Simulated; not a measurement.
# Squeezing and shearing ThTi2O6 (C2/m) (108 atoms): runs compared

How stiff is ThTi2O6 (C2/m) (108 atoms), and how do its levels respond to strain?

Computed with an electronic-structure code: Kohn-Sham DFT, PBE, PAW (set soft_2), plane waves.

## (1) The cell as built

The cell holds 108 atoms: 12 Th, 24 Ti and 72 O. Its edges and angles: a = 9.822 Å, b = 11.472 Å, c = 14.072 Å, α = 90.0°, β = 118.8°, γ = 90.0°. It derives from ThTi2O6 (C2/m), repeated 1×3×2. ThTi2O6, space group C2/m, structure from the Crystallography Open Database, 1 x 3 x 2 conventional cells; every coordinate displaced by a Gaussian of 0.02 Å.

What the set-up can't give: Only the Γ point is sampled. Spin–orbit coupling is left out, which matters for the levels of the heavy elements.

## (2) The reference run

The reference is a single point at the end of the relaxation.

Every strained cell starts from the geometry of this run, and its atoms are relaxed with the cell held.

Its input, with most atom lines left out:

```yaml
crystal:
  lattice:
    - [9.9382, 3.0e-05, -0.01612]
    - [4.0e-05, 11.51181, -3.0e-05]
    - [-6.88837, -5.0e-05, 12.39585]
  atoms:
    - { symbol: Th, position: [0.99973, 0.99973, 0.99979] }
    - { symbol: Th, position: [0.49995, 0.1664, 0.99987] }
    - { symbol: Ti, position: [0.82328, 0.99972, 0.1963] }
    - { symbol: Ti, position: [0.17635, 0.99973, 0.30336] }
    - { symbol: Ti, position: [0.32327, 0.16639, 0.19629] }
    - { symbol: Ti, position: [0.67639, 0.16638, 0.30337] }
    - { symbol: O, position: [0.77899, 0.16641, 0.20204] }
    [... atom lines 8 to 108 left out ...]
kpoints:
  mp_grid: { grid: [1, 1, 1] }
hamiltonian:
  xc: pbe
scf:
  occupations: { method: gaussian, width: 0.05 }
output:
  forces: true
  stress: true
  populations: true
  dos:
    method: { smearing: { sigma: 0.1 } }
    de: 0.1
    projected: { site_lists: { O: [O], Th: [Th], Ti: [Ti] } }
  eigenvalues: true
  write_density: true
  write_potential: true
  volumetric_format: npy
  elf: true
```

* free energy per atom: -2405.8651 eV/atom
* r.m.s. force component: 0.00115 eV/Å
* pressure: 0.005769 GPa

Filled and empty levels are parted by 3.07 eV at Γ alone; the mesh holds the band edges only if they fold onto it, so the gap at this level can be narrower or closed.

## (3) The runs

Each row is one run, on 4 threads of Intel Xeon Platinum 8488C (Sapphire Rapids), shared host. The free energy is the program's total, comparable only between runs with the same functional, potentials and atoms.

```
                                 run  atoms    outcome  ionic steps, all passes  free energy (eV)     time  host memory (GiB)
           Single point at the start    108  converged                        -       -259828.215     16 s                2.4
              Cell and atoms relaxed    108  converged                       10       -259833.435  2.4 min                2.5
Single point at the relaxed geometry    108  converged                        -       -259833.435     25 s                2.5
                         Volume -3 %    108  converged                        3       -259832.798     46 s                2.4
                         Volume +3 %    108  converged                        3       -259832.860     48 s                2.5
                         Volume +5 %    108  converged                        4       -259831.885     66 s                2.5
                       Volume -1.5 %    108  converged                        3       -259833.279     48 s                2.4
            Stretched by 1 % along x    108  converged                        3       -259833.330     48 s                2.5
           Compressed by 1 % along x    108  converged                        3       -259833.330     47 s                2.4
                Sheared by 2 % in xy    108  converged                        3       -259833.349     49 s                2.4
```

In some runs the program notes that the SCF threshold is loose for the stress.

## (4) Pressure against volume

Atoms are relaxed at each volume, in the scaled cell.

```
volume change (%)  volume (Å³/atom)  energy change (meV/atom)  pressure (GPa)  largest move on relaxing (Å)  bonds  gap (eV)
               -3            12.726                      5.89            4.80                          0.05    240                3.10
             -1.5            12.923                      1.45            2.33                          0.03    240                3.09
               +0            13.119                      0.00            0.01                             -    240                3.07
               +3            13.513                      5.32           -4.18                          0.05    240                3.05
               +5            13.775                     14.35           -6.73                          0.08    240                3.00
```

## (5) Uniaxial strain and shear

Stress (GPa, compression positive) less that of the relaxed cell, atoms relaxed:

```
                   strain      xx      yy      zz      xy  energy change (meV/atom)
 stretched by 1 % along x  -2.264  -0.897  -1.023   0.000                      0.98
compressed by 1 % along x   2.320   0.948   1.100   0.000                      0.97
     sheared by 2 % in xy   0.015   0.021  -0.004  -0.897                      0.79
```

## (6) Outcome

The bulk modulus, from the slope of pressure against ln V over the three points nearest the relaxed volume, is 145 GPa; a quadratic over all points gives a pressure derivative of about 3.2. The gap goes from 3.10 eV at the smallest volume to 3.00 eV at the largest, -1.1 eV per unit of ln V by a straight line, on the run's k-points. In the Cartesian axes of the cell, finite differences give C11 = 229, C12 = 92.3, C13 = 106 and C66 = 44.8 GPa (the shear of 2 % is the engineering strain, εxy = 0.01).

**Limits.** Strains are finite and relaxations stop at the force tolerance of the input, which can leave moduli too stiff; they are those of a static cell at zero temperature. Volumes are changed with the cell's shape held, so in an anisotropic solid the modulus lies over the one under free hydrostatic load. The program notes that the SCF threshold of the relaxations is loose for the stress.

The DFT runs together took 9 min of wall time.

[Logs are printed without paths, hosts, clocks, repeated set-up lines and the standing remarks that a program may print on its own settings, such as how far it seeks lower states.]

[Hosts, paths, dates, database ids (printed as entryN), source tags and the programs' standing remarks are cut or masked in the printed files.]
